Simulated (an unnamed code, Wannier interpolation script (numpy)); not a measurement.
# Strain and the Hall conductivities of FeCo, part 2 of 2

How sensitive is the Hall response of FeCo to the lattice?

unnamed code; PBEsol, plane waves, spinors with spin–orbit coupling; Wannier interpolation.

So far. Step 4 (Sums over the zone): On the meshes from coarse to fine the spin Hall component z:xy at 300 K reads -160, -229 and -154 (hbar/e) S/cm. The last step changes it by about 49 %, so the sum is not converged. Step 5 (Self-consistent run, the unnamed code): The run ends ferromagnetic, in the typed pattern.

## 7. Interpolation on dense meshes

Level of this step: Wannier interpolation of PBEsol plane-wave DFT on spinors with spin-orbit coupling, norm-conserving fully relativistic potentials; rigid bands, intrinsic parts; majority spin along the axis (Wannier interpolation script (numpy)).

The script again builds its own model from the overlaps and sums it.

Contents of berry.in:

```
seed = w
model = projections
fermi_energy = 17.95105
temperature = 300
threads = 2
electrons = 17
moments = 0.000 0.000 2.569  -0.000 0.000 1.766
meshes = 12 12 8  30 30 20  42 42 28
reduce_mesh = true
outer_window = 8.88 63.22
frozen_window = 8.88 20.95
subspace_iterations = 15
spread_steps = 150
start = atomic
broadening = 0.1
plane = -0.0 -0.5 -0.5  0 1 0  0 0 1
plane_points = 61
node_window = 0.2
node_mesh = 14
tight_binding_limit = true
bands_file = bands.tsv
path = 0 0 0  -0.5 0.5 0  -0.37454006 0.62545994 0  0.37454006 0.37454006 0  0 0 0  0 0 0.5
check_window = 1.5
```

The run is started by

```sh
$ python berry.py berry.in
```

Numbers of over 12 decimals in the logs are rounded to 6 here.

What it wrote:

```text
Wannier interpolation of Berry-phase quantities

 bands 88, functions 36, k-points 144 (6 6 4), neighbours 8
 states in the outer window: 54 to 71; frozen: 20 to 24
 subspace: Omega_I = 20.8266 A^2 after 15 iterations; least singular value of the projections 7.66e-02; spread descent 45 steps; share on the trial orbitals 0.9910
 total spread 33.8205 A^2
   n      centre (A)                     spread (A^2)
   1    1.4308    0.0000    2.0170     1.3700
   2    1.4308    0.0000    2.0170     1.3931
   3    1.4308    0.0000    2.0170     1.5857
   4    1.4308    0.0000    2.0170     1.6308
   5    1.4308    0.0000    2.0170     1.5844
   6    1.4308    0.0000    2.0170     1.6425
[...]
sums are averaged over 8 operations of the point group (4 with time reversal)
 Fermi level of the model for 17 electrons at 300 K: 17.9213 eV (-30 meV from the typed one)

 bands on the path within 1.5 eV of the Fermi level: miss against the run's own, r.m.s. 6.7 meV, largest 43 meV (1189 levels)
 model ready after 24 s

 anomalous Hall conductivity at the Fermi level (S/cm)
   mesh            T = 0: yz          zx          xy    |  T: yz          zx          xy       seconds   points summed
   12   12    8          0.0         0.0      -751.4  |         0.0         0.0      -690.0       2.0      1152
   30   30   20          0.0         0.0      -940.9  |         0.0         0.0      -825.0       6.4      3888
   42   42   28          0.0         0.0      -788.1  |         0.0         0.0      -733.3      14.5      9216
 mesh 12 12 8: spin Hall z:xy x:yz y:zx     -63.2     417.9     377.0; orbital    2090.8     722.1    2449.8; Nernst   0.000   0.000   2.418
 mesh 30 30 20: spin Hall z:xy x:yz y:zx    -183.8     965.4     769.8; orbital    2010.4     870.7    2359.3; Nernst   0.000   0.000   1.791
 mesh 42 42 28: spin Hall z:xy x:yz y:zx    -127.3     837.7     447.7; orbital    1975.5     783.8    2356.7; Nernst   0.000   0.000   1.921
 without the off-diagonal position elements, mesh 30 30 20, at T:         0.0         0.0      -822.2
 largest part removed by the averaging on the shifted mesh 12 12 8 (noise of model and mesh): ahc 27, shc 199, ohc 765

 at the Fermi level, T = 300 K: states below 17.004, density of states 1.675 /eV a cell
 anomalous Nernst conductivity yz zx xy (A/(m K)):     0.000     0.000     1.921
 plasma energies xx yy zz (eV):    6.538    6.445    5.995
 spin moment of the model (muB):    0.000    0.000    4.448
 orbital moment about the atoms (muB):   0.0000   0.0000   0.1484
 spin Hall conductivity ((hbar/e) S/cm); rows current, columns field
   x         0.0        0.0        0.0
             0.0        0.0      837.7
             0.0     -328.6        0.0
   y         0.0        0.0     -393.0
             0.0        0.0        0.0
           447.7        0.0        0.0
   z         0.0     -127.3        0.0
           148.6        0.0        0.0
             0.0        0.0        0.0
 orbital (atom-centred) Hall conductivity ((hbar/e) S/cm); rows current, columns field
   x         0.0        0.0        0.0
             0.0        0.0      783.8
             0.0    -2376.1        0.0
   y         0.0        0.0    -2507.7
             0.0        0.0        0.0
          2356.7        0.0        0.0
   z         0.0     1975.5        0.0
         -1854.0        0.0        0.0
             0.0        0.0        0.0
[...]
curvature map on 61 x 61 points: largest |Omega| x y z (A^2)      148.4       34.7       42.1

 touching points of neighbouring bands within 0.2 eV: 29 found (17 s; the search isn't exhaustive)
    k (fractional)              lower band  E-EF (eV)  Chern number
   0.3066   0.3124   0.0000       16      -0.013 line or unresolved
   0.3820  -0.2041  -0.5000       17       0.052 line or unresolved
  -0.2041   0.3820  -0.5000       17       0.052 line or unresolved
  -0.3537   0.1679   0.5000       19      -0.009 line or unresolved
   0.1679  -0.3537   0.5000       19      -0.009 line or unresolved
   0.0050   0.0114   0.0000       18       0.008 line or unresolved
   0.0273   0.4990  -0.4777       16      -0.018 line or unresolved
   0.4990   0.0273  -0.4777       16      -0.018 line or unresolved
   0.2611   0.2611  -0.2517       17       0.061 line or unresolved
   0.2611   0.2611   0.2517       17       0.061 line or unresolved
   0.0900   0.2148   0.0000       18      -0.132 line or unresolved
   0.2148   0.0900   0.0000       18      -0.132 line or unresolved
  -0.4878  -0.0032  -0.5000       15      -0.152 line or unresolved
  -0.0032  -0.4878  -0.5000       15      -0.152 line or unresolved
  -0.1872   0.3758  -0.5000       18       0.054 line or unresolved
   0.3758  -0.1872  -0.5000       18       0.054 line or unresolved
   0.0957  -0.0539   0.5000       19      -0.154 line or unresolved
  -0.0539   0.0957   0.5000       19      -0.154 line or unresolved
  -0.2839   0.0043   0.0000       18       0.180 line or unresolved
   0.0043  -0.2839   0.0000       18       0.180 line or unresolved
   0.2402  -0.2402   0.1936       18       0.192       +1
  -0.2402   0.2402   0.1936       18       0.192       +1
   0.0273   0.4990   0.4777       16      -0.018 line or unresolved
   0.4990   0.0273   0.4777       16      -0.018 line or unresolved
  -0.5000  -0.5000   0.0290       15      -0.104 line or unresolved
   0.2402  -0.2402  -0.1936       18       0.192       -1
  -0.2402   0.2402  -0.1936       18       0.192       -1
   0.3610  -0.1988  -0.5000       19       0.000 line or unresolved
  -0.1988   0.3610  -0.5000       19       0.000 line or unresolved

 done after 76 s
```

It took 76 s on 2 threads of Arm Neoverse V1, shared host; peak memory 0.72 GiB; 1.8 min of CPU time.

Counting electrons on the dense mesh moves the Fermi energy by -30 meV from the typed one; the mesh and smearing of the self-consistent run and the miss of the model all enter. All sums of the script use the moved value.

The model follows the run's bands within 1.5 eV of the Fermi energy to 6.7 meV r.m.s. and 43 meV at worst, inside the 50 and 400 meV that were set as limits.

On the meshes from coarse to fine the Hall conductivity along the spin axis at 300 K reads -690, -825 and -733 S/cm. The last step changes it by about 13 %, so the sum is not converged.

On the meshes from coarse to fine the spin Hall component z:xy at 300 K reads -63, -184 and -127 (hbar/e) S/cm. The last step changes it by about 44 %, so the sum is not converged.

## 8. The other members

The remaining members follow the same steps, on meshes that follow the cell. Their meshes and the values on the three meshes of the zone sum are listed; a run whose values don't stand shows the reason.

```csv
run,SCF mesh,Wannier mesh,finest sum,net moment (μB),"Hall value where the run is magnetic, else spin Hall, on the three meshes"
axial strain +0.080,9×9×5,6×6×3,48×48×24,4.32,"-695, -1658, -1252"
axial strain -0.040,9×9×6,6×6×4,42×42×28,4.36,"-455, -696, -683"
volume strain -0.060,9×9×6,6×6×4,42×42×28,4.25,"-1100, -943, -834"
```

## 9. Side by side

```csv
run,Hall conductivity along the spin axis (S/cm),spin Hall conductivity ((hbar/e) S/cm),"miss along the path near the Fermi energy, r.m.s. (eV)",core-minutes
unstrained,-791,-154,0.00897,20
volume strain +0.030,-733,-127,0.00674,20
axial strain +0.080,-1252,-174,0.0109,16
axial strain -0.040,-683,-175,0.00719,15
volume strain -0.060,-834,-79,0.00946,14
```

The runs together. Table of anomalous Hall conductivity by shift of the Fermi energy, zero at the neutral filling:

```csv
shift of the Fermi energy (eV),unstrained (S/cm),volume strain +0.030 (S/cm),axial strain +0.080 (S/cm),axial strain -0.040 (S/cm),volume strain -0.060 (S/cm)
-1.4,-514,57.4,-813,-257,-1086
-1.2,-860,-569,-1125,-759,-799
-1.0,-725,-979,-959,-560,-484
-0.8,-956,-663,-1100,-496,-728
-0.6,-559,-498,-716,-785,-858
-0.4,-696,-771,-531,-580,-1054
-0.2,-596,-427,-444,-556,-655
0.0,-791,-733,-1252,-683,-834
0.2,-749,-752,-887,-608,-760
0.4,-327,-74.8,-210,-259,-268
0.6,-306,-290,-265,-267,-357
0.8,-363,-301,-637,-340,-419
1.0,-15.8,-9.8,-172,12,-166
1.2,192,383,297,122,155
1.4,-186,-73.9,-171,188,-241
```

## 10. What came out

* Hall conductivity along the spin axis, unstrained: -791 S/cm, in doubt
* Hall conductivity along the spin axis, volume strain +0.030: -733 S/cm, in doubt
* Hall conductivity along the spin axis, axial strain +0.080: -1252 S/cm, in doubt
* Hall conductivity along the spin axis, axial strain -0.040: -683 S/cm
* Hall conductivity along the spin axis, volume strain -0.060: -834 S/cm, in doubt

The Hall conductivity along the spin axis spans -1252 to -683, but some of these values are in doubt, so no trend is shown. Atoms moved with the cell and were not relaxed. In doubt for unstrained: the Hall value (not converged in the mesh) and the spin Hall value (not converged in the mesh; on the coarsest mesh the averaging over the point group removed a part that isn't small against it). In doubt for volume strain +0.030: the Hall value (not converged in the mesh) and the spin Hall value (not converged in the mesh; on the coarsest mesh the averaging over the point group removed a part that isn't small against it). In doubt for axial strain +0.080: the Hall value (not converged in the mesh) and the spin Hall value (not converged in the mesh; on the coarsest mesh the averaging over the point group removed a part that isn't small against it). In doubt for axial strain -0.040: the spin Hall value (on the coarsest mesh the averaging over the point group removed a part that isn't small against it). In doubt for volume strain -0.060: the Hall value (not converged in the mesh) and the spin Hall value (not converged in the mesh; on the coarsest mesh the averaging over the point group removed a part that isn't small against it). The net moments of the self-consistent runs, an atom, are 2.16 μB (unstrained), 2.18 μB (volume strain +0.030), 2.16 μB (axial strain +0.080), 2.18 μB (axial strain -0.040) and 2.12 μB (volume strain -0.060). The last mesh step of the sums reaches 406 S/cm, and differences under that aren't resolved. The key l_leaves_out is set in some of the runs alone, so the orbital Hall values in their logs rest on different operators. Some of the Wannier steps also ran the program's own minimisation, which adds to their cost and isn't used in the sums. Axial strain changes the main axis by the stated share at fixed volume. Only the intrinsic part is computed; wherever there are carriers, scattering adds side-jump and skew parts of either sign. The typed magnetic state was kept; it was not shown to be the lowest, and a real sample may order otherwise. The cell comes from a database of computed structures and need not be a phase that has been made.

[Logs and program files are shortened in this print: banners, set-up blocks, solver, clock and traceback lines can be left out without a mark of their own.]

[Logs are printed without paths, hosts, clocks, repeated set-up lines and the standing remarks that a program may print on its own settings, such as how far it seeks lower states.]

[Hosts, paths, dates, database ids (printed as entryN), source tags and the programs' standing remarks are cut or masked in the printed files.]

[Where a cell is said to come from a database of computed structures, the database is the Materials Project.]

[Lattice constants of own cells that a recipe calls measured were typed without a cited source.]
